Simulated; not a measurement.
# Charge state +1 of P_O in SnO2 (P4_2/mnm)

One charge state (+1) of a substitutional impurity in SnO2 (P4_2/mnm), run in a cell of 72 host atoms with 1 O taken out and 1 P put in.

Main program and level: unnamed code; plane-wave PAW DFT, r2SCAN; relaxation and single points of a defect supercell at fixed charge in a uniform background.

## Step 1: The structure

The cell holds 72 atoms: 24 Sn, 47 O and 1 P. Cell: a = 9.516 Å, b = 9.516 Å, c = 9.602 Å, α = 90.0°, β = 90.0°, γ = 90.0°. It derives from SnO2 (space group P4_2/mnm). Nearest the centre at fractional (0.403, 0.597, 0.500): P28 at 0.00 Å, Sn25 at 2.06 Å, Sn62 at 2.07 Å, Sn68 at 2.07 Å, O45 at 2.61 Å, O65 at 2.92 Å, O71 at 2.92 Å, O30 at 2.92 Å. The cell carries charge +1.

Structure file:

```xyz
72
Lattice="9.5155 0.0000 0.0000 0.0000 9.5155 0.0000 0.0000 0.0000 9.6020" Properties=species:S:1:pos:R:3 pbc="T T T"
Sn    2.3789    2.3789    1.6003
Sn    0.0000    0.0000    0.0000
O     0.9233    3.8345    1.6003
O     3.8345    0.9233    1.6003
O     1.4556    1.4556    0.0000
O     3.3022    3.3022    0.0000
Sn    2.3789    2.3789    4.8010
Sn    0.0000    0.0000    3.2007
O     0.9233    3.8345    4.8010
O     3.8345    0.9233    4.8010
O     1.4556    1.4556    3.2007
O     3.3022    3.3022    3.2007
Sn    2.3789    2.3789    8.0017
Sn    0.0000    0.0000    6.4014
O     0.9233    3.8345    8.0017
O     3.8345    0.9233    8.0017
O     1.4556    1.4556    6.4014
O     3.3022    3.3022    6.4014
Sn    2.3789    7.1366    1.6003
Sn    0.0000    4.7578    0.0000
O     0.9233    8.5922    1.6003
O     3.8345    5.6810    1.6003
O     1.4556    6.2134    0.0000
O     3.3022    8.0599    0.0000
Sn    2.3789    7.1366    4.8010
Sn    0.0000    4.7578    3.2007
O     0.9233    8.5922    4.8010
P     3.8345    5.6810    4.8010
O     1.4556    6.2134    3.2007
O     3.3022    8.0599    3.2007
Sn    2.3789    7.1366    8.0017
Sn    0.0000    4.7578    6.4014
O     0.9233    8.5922    8.0017
O     3.8345    5.6810    8.0017
O     1.4556    6.2134    6.4014
O     3.3022    8.0599    6.4014
Sn    7.1366    2.3789    1.6003
Sn    4.7578    0.0000    0.0000
O     5.6810    3.8345    1.6003
O     8.5922    0.9233    1.6003
O     6.2134    1.4556    0.0000
O     8.0599    3.3022    0.0000
Sn    7.1366    2.3789    4.8010
Sn    4.7578    0.0000    3.2007
O     5.6810    3.8345    4.8010
O     8.5922    0.9233    4.8010
O     6.2134    1.4556    3.2007
O     8.0599    3.3022    3.2007
Sn    7.1366    2.3789    8.0017
Sn    4.7578    0.0000    6.4014
O     5.6810    3.8345    8.0017
O     8.5922    0.9233    8.0017
O     6.2134    1.4556    6.4014
O     8.0599    3.3022    6.4014
Sn    7.1366    7.1366    1.6003
Sn    4.7578    4.7578    0.0000
O     5.6810    8.5922    1.6003
O     8.5922    5.6810    1.6003
O     6.2134    6.2134    0.0000
O     8.0599    8.0599    0.0000
Sn    7.1366    7.1366    4.8010
Sn    4.7578    4.7578    3.2007
O     5.6810    8.5922    4.8010
O     8.5922    5.6810    4.8010
O     6.2134    6.2134    3.2007
O     8.0599    8.0599    3.2007
Sn    7.1366    7.1366    8.0017
Sn    4.7578    4.7578    6.4014
O     5.6810    8.5922    8.0017
O     8.5922    5.6810    8.0017
O     6.2134    6.2134    6.4014
O     8.0599    8.0599    6.4014
```

Known beforehand: the electronic dielectric constant, (4.60, 4.60, 4.91), and the static one, (13.48, 13.48, 10.42), from a response run on this crystal (DFPT, PBEsol) at that run's own cell.

The cell's shortest repeat is 9.5 Å.

## Step 2: Relaxation, r2SCAN

Random displacements of about 0.05 Å break the site symmetry at the start, so that the relaxation can reach a distorted minimum if there is one. Forces are taken at one point at (¼, ¼, ¼). The cell holds 1 electron fewer than the neutral one, with a uniform background that keeps it neutral on the whole.

The input, qp1.relax/input.yaml:

```yaml
crystal:
  lattice:
    - [4.75775154, 0.0, 0.0]
    - [0.0, 4.75775154, 0.0]
    - [0.0, 0.0, 3.20068146]
  atoms:
    - { symbol: Sn, position: [0.5, 0.5, 0.5] }
    - { symbol: Sn, position: [0.0, 0.0, 0.0] }
    - { symbol: O, position: [0.19405723, 0.80594277, 0.5] }
    - { symbol: O, position: [0.80594277, 0.19405723, 0.5] }
    - { symbol: O, position: [0.30594277, 0.30594277, 0.0] }
    - { symbol: O, position: [0.69405723, 0.69405723, 0.0] }
  supercell: [2, 2, 3]
  defects: [{ substitution: { at: 27, symbol: P } }]
total_charge: 1
basis:
  ecutwfc: 500
  xc_grid: 2
hamiltonian:
  xc: r2scan
  pseudopotentials: { kind: paw, paw: { folder: soft_1 } }
kpoints:
  mp_grid: { grid: [1, 1, 1], shift: [0.25, 0.25, 0.25] }
scf:
  occupations: { method: fixed }
  max_iter: 60
output:
  forces: true
  charged_corrections: { epsilon: [4.6, 4.6, 4.91], static_epsilon: [13.48, 13.48, 10.42] }
relax:
  f_tol: 0.02
  max_steps: 80
  random_displacement: { amplitude: 0.05, seed: 4370 }
checkpoint:
  write: "../qp1.relax.run"
  compress: false
  write_wavefunctions: true
  write_every: 100000
```

Launch:

```bash
dft run input.yaml --threads 4 --pin off --max-ram 15073MiB --backend cpu --events-out ev --progress --plain --runs-dir out
```

Numbers of over 12 decimals in the logs are rounded to 6 here.

The program printed:

```text
[... repeated set-up lines and file paths are left out, and long positions are rounded to six places ...]
Engine: dft, x86_64-unknown-linux-gnu
Pseudopotentials: kind: paw
Pseudopotential: Sn, paw, valence charge 14, recommended cutoff 500 eV (meta_gga), soft_1/Sn.paw
Pseudopotential: O, paw, valence charge 6, recommended cutoff 500 eV (meta_gga), soft_1/O.paw
Pseudopotential: P, paw, valence charge 5, recommended cutoff 500 eV (meta_gga), soft_1/P.paw
Functional definition: r2SCAN
  parameter k0 = 0.174
  parameter k1 = 0.065
  parameter a1 = 4.9479
  exchange = r2scan_x(k0 = k0, k1 = k1, a1 = a1)
  correlation = r2scan_c
Crystal: 72 atoms, lattice volume = 869.415 Å³
Basis set: ecut = 500 eV, 22119 PW (Γ), exchange–correlation on 144×144×144 points (8 copies of the dense FFT grid, shifted against one another)
Bands: 383, of which v1, the nominal top of the filled ones, is band 311 counted from 1 (310 counted from 0)
Symmetry: 1 space group operations
k-points: 1
Non-local potential: Sn, projectors of the file, l = 0: 2, l = 1: 2, l = 2: 2, l = 3: 1
Non-local potential: O, projectors of the file, l = 0: 2, l = 1: 2, l = 2: 1
Non-local potential: P, projectors of the file, l = 0: 2, l = 1: 2, l = 2: 1
PAW form: soft (Blöchl's): semilocal exchange-correlation on the pseudo side does not see the compensation charge
PAW frozen core: Sn, regenerated for the run's functional (the file was generated under x = pbe(κ = 0.804, μ = 0.219515), c = pbe(β = 0.066725))
PAW frozen core: O, regenerated for the run's functional (the file was generated under x = pbe(κ = 0.804, μ = 0.219515), c = pbe(β = 0.066725))
PAW frozen core: P, regenerated for the run's functional (the file was generated under x = pbe(κ = 0.804, μ = 0.219515), c = pbe(β = 0.066725))
PAW one-centre angular grid: Sn, 590 points (default); XC on 160 Gauss nodes
PAW one-centre angular grid: O, 302 points (default); XC on 160 Gauss nodes
PAW one-centre angular grid: P, 302 points (default); XC on 160 Gauss nodes
Initial density: superposition of atomic densities (chi_scale 0.1, normalization cell, long waves kept (reshape's long-wave potential 0.42 eV rms))
Initial wavefunctions: pseudopotential atomic-orbital guess
Functional: x = r2scan, c = r2scan; τ floored in thin density (d = 2e-4 eV/Å³)
SCF iter   1: F=—  HF=-172427.021898 eV  |F-HF|=—  |Δ(HF+E_count)|=         —  Δρ=8.37e-2  dr2=6.68e1  dr2_τ=5.75e0  ethr=3.10e-3  ⟨swp⟩=4.0  Hψ=1460  notcnv=0  defer=70
preconditioner: auto → Resta (q_TF=auto, 2.580 Å⁻¹)  ε∞=3.3  [insulator: Δε(μ)=0.269 eV  Ē_g=20.927 eV  n_scr=250 (ndim 8)  ℏωp=31.4 eV  f_vac=0.000  ε∞_Penn≈3.3]
SCF iter   2: F=—  HF=-172420.071305 eV  |F-HF|=—  |Δ(HF+E_count)|=    6.95e0  Δρ=4.47e-2  dr2=1.27e1  dr2_τ=8.30e-1  ethr=3.10e-3  ⟨swp⟩=3.0  Hψ=732  notcnv=0  defer=68
SCF iter   3: F=—  HF=-172420.280287 eV  |F-HF|=—  |Δ(HF+E_count)|=   2.09e-1  Δρ=2.24e-2  dr2=2.42e0  dr2_τ=2.27e-1  ethr=2.03e-3  ⟨swp⟩=2.0  Hψ=465  notcnv=0  defer=70
SCF iter   4: F=—  HF=-172420.596304 eV  |F-HF|=—  |Δ(HF+E_count)|=   3.16e-1  Δρ=6.40e-3  dr2=3.37e-1  dr2_τ=4.21e-2  ethr=3.90e-4  ⟨swp⟩=3.0  Hψ=562  notcnv=0  defer=70
SCF iter   5: F=—  HF=-172420.591154 eV  |F-HF|=—  |Δ(HF+E_count)|=   5.15e-3  Δρ=2.75e-3  dr2=7.08e-2  dr2_τ=5.27e-3  ethr=5.42e-5  ⟨swp⟩=2.0  Hψ=505  notcnv=0  defer=70
SCF iter   6: F=—  HF=-172420.588345 eV  |F-HF|=—  |Δ(HF+E_count)|=   2.81e-3  Δρ=1.13e-3  dr2=1.18e-2  dr2_τ=1.09e-3  ethr=1.14e-5  ⟨swp⟩=2.0  Hψ=462  notcnv=0  defer=70
SCF iter   7: F=—  HF=-172420.587545 eV  |F-HF|=—  |Δ(HF+E_count)|=   8.00e-4  Δρ=3.99e-4  dr2=1.17e-3  dr2_τ=1.40e-4  ethr=1.90e-6  ⟨swp⟩=2.0  Hψ=472  notcnv=0  defer=70
SCF iter   8: F=—  HF=-172420.588736 eV  |F-HF|=—  |Δ(HF+E_count)|=   1.19e-3  Δρ=1.91e-4  dr2=2.83e-4  dr2_τ=2.87e-5  ethr=1.88e-7  ⟨swp⟩=2.0  Hψ=527  notcnv=0  defer=69
SCF iter   9: F=—  HF=-172420.588732 eV  |F-HF|=—  |Δ(HF+E_count)|=   4.41e-6  Δρ=5.96e-5  dr2=2.74e-5  dr2_τ=2.96e-6  ethr=4.55e-8  ⟨swp⟩=2.0  Hψ=494  notcnv=0  defer=69
SCF iter  10: F=-172420.588732 eV  HF=-172420.588736 eV  |F-HF|=4.68e-6  |Δ(HF+E_count)|=   4.29e-6  Δρ=2.93e-5  dr2=8.25e-6  dr2_τ=6.39e-7  ethr=1.61e-9  ⟨swp⟩=5.0  Hψ=1295  notcnv=0
SCF 1 converged in 10 iterations: F = -172420.588732 eV  dr2 = 8.25e-6
  greatest PAW one-centre occupation: 0.996 electrons in one spin orbital (limit 2), on the Sn atom at site 61 (counted from 0), in its partial waves of l = 2
relax step   1: F+E_penalty+E_count = -172420.58873150 eV  Δ(F+E_penalty+E_count) = +0.000e0 eV  max|allowed force component| = 8.990e0 eV/Å  Δτ_max = 0.0000 Å  (10 SCF iters, dr2 threshold 1.00e-5 eV, accepted)
[... the SCF cycles and remarks between the steps are left out from here to the last step ...]
relax step   2: F+E_penalty+E_count = -172425.44295703 eV  Δ(F+E_penalty+E_count) = -4.854e0 eV  max|allowed force component| = 2.729e0 eV/Å  Δτ_max = 0.1949 Å  (7 SCF iters, dr2 threshold 1.00e-4 eV, accepted)
relax step   3: F+E_penalty+E_count = -172426.70390308 eV  Δ(F+E_penalty+E_count) = -1.261e0 eV  max|allowed force component| = 9.124e-1 eV/Å  Δτ_max = 0.2000 Å  (7 SCF iters, dr2 threshold 1.00e-4 eV, accepted)
relax step   4: F+E_penalty+E_count = -172426.83480399 eV  Δ(F+E_penalty+E_count) = -1.309e-1 eV  max|allowed force component| = 3.221e-1 eV/Å  Δτ_max = 0.0900 Å  (6 SCF iters, dr2 threshold 7.67e-5 eV, accepted)
relax step   5: F+E_penalty+E_count = -172426.84830826 eV  Δ(F+E_penalty+E_count) = -1.350e-2 eV  max|allowed force component| = 1.222e-1 eV/Å  Δτ_max = 0.0608 Å  (6 SCF iters, dr2 threshold 1.16e-5 eV, accepted)
relax step   6: F+E_penalty+E_count = -172426.85927948 eV  Δ(F+E_penalty+E_count) = -1.097e-2 eV  max|allowed force component| = 1.189e-1 eV/Å  Δτ_max = 0.0465 Å  (7 SCF iters, dr2 threshold 1.86e-6 eV, accepted)
relax step   7: F+E_penalty+E_count = -172426.93483935 eV  Δ(F+E_penalty+E_count) = -7.556e-2 eV  max|allowed force component| = 4.024e-1 eV/Å  Δτ_max = 0.1973 Å  (9 SCF iters, dr2 threshold 2.04e-6 eV, accepted)
relax step   8: F+E_penalty+E_count = -172427.10923013 eV  Δ(F+E_penalty+E_count) = -1.744e-1 eV  max|allowed force component| = 8.194e-1 eV/Å  Δτ_max = 0.1932 Å  (6 SCF iters, dr2 threshold 1.00e-4 eV, accepted)
relax step   9: F+E_penalty+E_count = -172427.36072576 eV  Δ(F+E_penalty+E_count) = -2.515e-1 eV  max|allowed force component| = 1.274e0 eV/Å  Δτ_max = 0.1061 Å  (6 SCF iters, dr2 threshold 1.00e-4 eV, accepted)
relax step  10: F+E_penalty+E_count = -172427.58814607 eV  Δ(F+E_penalty+E_count) = -2.274e-1 eV  max|allowed force component| = 1.466e0 eV/Å  Δτ_max = 0.0767 Å  (6 SCF iters, dr2 threshold 1.00e-4 eV, accepted)
relax step  11: F+E_penalty+E_count = -172427.75043210 eV  Δ(F+E_penalty+E_count) = -1.623e-1 eV  max|allowed force component| = 1.395e0 eV/Å  Δτ_max = 0.0591 Å  (5 SCF iters, dr2 threshold 1.00e-4 eV, accepted)
relax step  12: F+E_penalty+E_count = -172427.93829582 eV  Δ(F+E_penalty+E_count) = -1.879e-1 eV  max|allowed force component| = 2.059e0 eV/Å  Δτ_max = 0.1976 Å  (6 SCF iters, dr2 threshold 1.00e-4 eV, accepted)
relax step  13: F+E_penalty+E_count = -172428.05345032 eV  Δ(F+E_penalty+E_count) = -1.152e-1 eV  max|allowed force component| = 4.780e-1 eV/Å  Δτ_max = 0.0943 Å  (5 SCF iters, dr2 threshold 1.00e-4 eV, accepted)
relax step  14: F+E_penalty+E_count = -172428.05826318 eV  Δ(F+E_penalty+E_count) = -4.813e-3 eV  max|allowed force component| = 3.284e-1 eV/Å  Δτ_max = 0.0448 Å  (6 SCF iters, dr2 threshold 1.43e-5 eV, accepted)
relax step  15: F+E_penalty+E_count = -172428.07231065 eV  Δ(F+E_penalty+E_count) = -1.405e-2 eV  max|allowed force component| = 9.865e-2 eV/Å  Δτ_max = 0.0265 Å  (6 SCF iters, dr2 threshold 6.74e-6 eV, accepted)
relax step  16: F+E_penalty+E_count = -172428.07308568 eV  Δ(F+E_penalty+E_count) = -7.750e-4 eV  max|allowed force component| = 2.059e-2 eV/Å  Δτ_max = 0.0079 Å  (5 SCF iters, dr2 threshold 8.78e-7 eV, accepted)
SCF iter   1: F=—  HF=-172428.071963 eV  |F-HF|=—  |Δ(HF+E_count)|=         —  Δρ=2.33e-4  dr2=2.23e-4  dr2_τ=1.82e-3  ethr=3.30e-7  ⟨swp⟩=5.0  Hψ=859  notcnv=0  defer=70
SCF iter   2: F=—  HF=-172428.072090 eV  |F-HF|=—  |Δ(HF+E_count)|=   1.27e-4  Δρ=1.14e-4  dr2=5.04e-5  dr2_τ=4.51e-6  ethr=3.58e-8  ⟨swp⟩=2.0  Hψ=705  notcnv=0  defer=70
SCF iter   3: F=—  HF=-172428.073165 eV  |F-HF|=—  |Δ(HF+E_count)|=   1.08e-3  Δρ=4.25e-5  dr2=9.50e-6  dr2_τ=1.50e-6  ethr=8.11e-9  ⟨swp⟩=2.0  Hψ=619  notcnv=0  defer=70
SCF iter   4: F=—  HF=-172428.073166 eV  |F-HF|=—  |Δ(HF+E_count)|=   8.67e-7  Δρ=1.30e-5  dr2=9.54e-7  dr2_τ=1.31e-7  ethr=1.53e-9  ⟨swp⟩=2.0  Hψ=606  notcnv=0  defer=70
SCF iter   5: F=-172428.073166 eV  HF=-172428.073166 eV  |F-HF|=5.53e-9  |Δ(HF+E_count)|=   2.71e-7  Δρ=3.49e-6  dr2=9.09e-8  dr2_τ=9.49e-9  ethr=1.61e-11  ⟨swp⟩=4.0  Hψ=1554  notcnv=0
SCF 17 converged in 5 iterations: F = -172428.073166 eV  dr2 = 9.09e-8
relax step  17: F+E_penalty+E_count = -172428.07316640 eV  Δ(F+E_penalty+E_count) = -8.073e-5 eV  max|allowed force component| = 1.052e-2 eV/Å  Δτ_max = 0.0042 Å  (5 SCF iters, accepted)
NSCF: frozen V_eff on 1 k-points
the band table was solved once a step of the walk had ended and its energy, with any forces and stress, was formed, with the checks that follow a solve (1637 applications of the Hamiltonian). They found nothing against the state; [...]
iter 1 solved again at ethr=1.46e-11 eV; its pass at ethr=3.10e-3 eV (dr2=9.07e-8 eV) is discarded
SCF iter   1: F=—  HF=-172428.073166 eV  |F-HF|=—  |Δ(HF+E_count)|=         —  Δρ=3.49e-6  dr2=9.11e-8  dr2_τ=9.52e-9  ethr=1.46e-11  ⟨swp⟩=1.0  Hψ=1065  notcnv=0
SCF iter   2: F=-172428.073166 eV  HF=-172428.073166 eV  |F-HF|=1.24e-8  |Δ(HF+E_count)|=   7.92e-9  Δρ=1.82e-6  dr2=2.50e-8  dr2_τ=2.03e-9  ethr=1.46e-11  ⟨swp⟩=4.0  Hψ=1138  notcnv=0
SCF 18 converged in 2 iterations: F = -172428.073166 eV  dr2 = 2.50e-8
NSCF: frozen V_eff on 1 k-points
the band table was solved once a step of the walk had ended and its energy, with any forces and stress, was formed, with the checks that follow a solve (1202 applications of the Hamiltonian). They found nothing against the state; [...]
SCF converged after 2 iterations
Free energy (F): -172428.073166 eV
Harris-Foulkes:  -172428.073166 eV  (|F-HF|=1.24e-8)
Internal energy: -172428.073166 eV  (E = F + TS)
E sigma→0 (E₀):  -172428.073166 eV
Fermi energy:    9.893544 eV
--- Per-component energies (eV) ---
  E_band       = -1820.518491
  E_kinetic    = 12156.372570
  E_local      = -38076.549303  (includes V_loc(G=0)·N_el)
  E_nonlocal   = 5954.358521
  E_hartree    = 17446.448363
  E_xc         = -6148.262566
  E_vxc        = -6868.118500  (∫ρ·V_xc dr)
  E_paw        = -113920.626272  (= ΣΔE_a)
  E_vpaw       = -10308.499623  (= ΣTr[D̂ρ^β])
  E_aug_tail   = 0.014969  (compensation charges beyond the density's cutoff)
  E_vtau       = 429.004218  (kinetic-family band-sum trace: ∫τ·v_τ [+ j·A + Jᵃ·Aᵃ] dr)
  E_ewald      = -49855.885083
  E_core_change = 16.055634  (= ΣΔE_core)
  E_smearing   = -0.000000  (= −TS)
  E_closure    = 0.000000  (closes the sum)
  E_deformation_potential = 17.824677  (in the stress; not in F)
  Σ components = -172428.073166   (vs F -172428.073166, Δ=0.00e0)
--- Forces (eV/Å), atoms counted from 1 ---
  atom   1  Sn    -0.00244998    -0.00205885    -0.00462714
  atom   2  Sn     0.00003909     0.00070282     0.00012328
  [... 22 atoms left out ...]
  atom  25  Sn    -0.00640375     0.00980578     0.00061326
  [... 2 atoms left out ...]
  atom  28  P      0.01045879    -0.00960803    -0.00083880
  atom  29  O      0.00345821     0.00121690    -0.00183170
  [... 5 atoms left out ...]
  atom  35  O      0.00390845     0.00197268     0.00112640
  atom  36  O     -0.00002071    -0.00084352    -0.00047524
  [... 8 atoms left out ...]
  atom  45  O     -0.00476426     0.00097650     0.00014366
  [... 16 atoms left out ...]
  atom  62  Sn    -0.00211650    -0.00138885     0.00091808
  [... 2 atoms left out ...]
  atom  65  O     -0.00160001    -0.00117515    -0.00122002
  [... 2 atoms left out ...]
  atom  68  Sn    -0.00206702    -0.00145663    -0.00010187
  [... 2 atoms left out ...]
  atom  71  O     -0.00353052    -0.00211981    -0.00082758
  [... 1 atom left out ...]
  max |Σ_I F_I| component: 5.62e-4 eV/Å
--- Charged-cell corrections in eV (Makov–Payne, q = +1.000 e, ε = [13.480, 13.480, 10.420]) ---
  F (periodic)     = -172428.073166  (uncorrected; the corrections below are reported, never added to it)
  E_corr1          = +0.171879  (monopole, q²α_M/2ε̄L, of the cell on which ε is isotropic)
  F Makov-Payne    = -172427.901287  (F + E_corr1; no measured alignment; for a localised charge, not one spread in a band: unchecked)
  no potential alignment in this run, which stands beside a crystal: run the host's input off dft write-host-input, and read the two finished runs by dft place-levels (neither reads a slab, a wire or a sheet, whose cell leaves a vacuum)
--- Band table (eV) ---
  k-point 0: bands = ["-12.6698", "-12.6458", "-12.5815", "-12.4729", [... 375 left out ...] "20.8153", "20.8438", "20.8809", "20.9881"]
--- Relaxed structure (17 steps of the walk, 17 accepted, 0 SCFs on fresh bases) ---
  F+E_penalty+E_count = -172428.07316640 eV   max|allowed force component| = 1.052e-2 eV/Å
  atoms:
    - { symbol: Sn, position: [0.249984, 0.244957, 0.165542] }
    - { symbol: Sn, position: [-0.000358, -0.001791, -0.000494] }
    [... 22 atoms left out ...]
    - { symbol: Sn, position: [0.237429, 0.780457, 0.499469] }
    [... 2 atoms left out ...]
    - { symbol: P, position: [0.320468, 0.547776, 0.499557] }
    - { symbol: O, position: [0.130365, 0.676089, 0.324059] }
    [... 5 atoms left out ...]
    - { symbol: O, position: [0.130564, 0.675971, 0.675020] }
    - { symbol: O, position: [0.351160, 0.846901, 0.668352] }
    [... 8 atoms left out ...]
    - { symbol: O, position: [0.606688, 0.408043, 0.499520] }
    [... 16 atoms left out ...]
    - { symbol: Sn, position: [0.502606, 0.489417, 0.325634] }
    [... 2 atoms left out ...]
    - { symbol: O, position: [0.649209, 0.652348, 0.334496] }
    [... 2 atoms left out ...]
    - { symbol: Sn, position: [0.502560, 0.489588, 0.673399] }
    [... 2 atoms left out ...]
    - { symbol: O, position: [0.649303, 0.652332, 0.664619] }
    [... 1 atom left out ...]
```

Elapsed: 5 min, on 4 threads of Intel Xeon Platinum 8559C (Emerald Rapids), shared host; peak memory 2.8 GiB.

Step by step:

```tsv
step	energy less that of the first step (eV)	largest force component (eV/Å)
1	0.0000	8.9896
2	-4.8542	2.7285
3	-6.1152	0.9124
4	-6.2461	0.3221
5	-6.2596	0.1222
6	-6.2705	0.1189
7	-6.3461	0.4024
8	-6.5205	0.8194
9	-6.7720	1.2737
10	-6.9994	1.4658
11	-7.1617	1.3948
12	-7.3496	2.0591
13	-7.4647	0.4780
14	-7.4695	0.3284
15	-7.4836	0.0986
16	-7.4844	0.0206
17	-7.4844	0.0105
```

The atoms that moved most (Å, from the sites as typed, ahead of the random displacement, the mean shift of all atoms taken out):

```tsv
atom	dx	dy	dz	length
P28	-0.785	-0.469	0.000	0.915
O9	0.722	0.410	0.001	0.831
O18	0.179	-0.300	0.039	0.352
O12	0.178	-0.300	-0.040	0.351
O29	-0.215	0.219	-0.084	0.319
O35	-0.213	0.218	0.085	0.317
Sn25	-0.120	0.289	0.000	0.313
O27	-0.035	0.198	0.000	0.201
```

The largest force component ends at 0.0105 eV/Å, within the tolerance of 0.02 eV/Å. The energy fell by 7.48 eV, counted from the randomly displaced start.

Neighbours of P28 at the end:

```tsv
atom	distance (Å)
O9	1.705
Sn25	2.351
Sn68	2.469
Sn62	2.470
O35	2.755
O29	2.757
O18	2.785
O12	2.785
```

Among the atoms that came to bonding distance: O9–P28 1.70 Å (from 3.45).

(Continued in part 2 of 2.)

[Logs are printed without paths, hosts, clocks, repeated set-up lines and the standing remarks that a program may print on its own settings, such as how far it seeks lower states.]

[Hosts, paths, dates, database ids (printed as entryN), source tags and the programs' standing remarks are cut or masked in the printed files.]

[A defect's name tells the site on which it was built; relaxed atoms can leave that site.]

[For some hosts the program warned that the k-mesh of the response run may be too coarse for force constants and the static dielectric constant; such warnings are not shown here.]
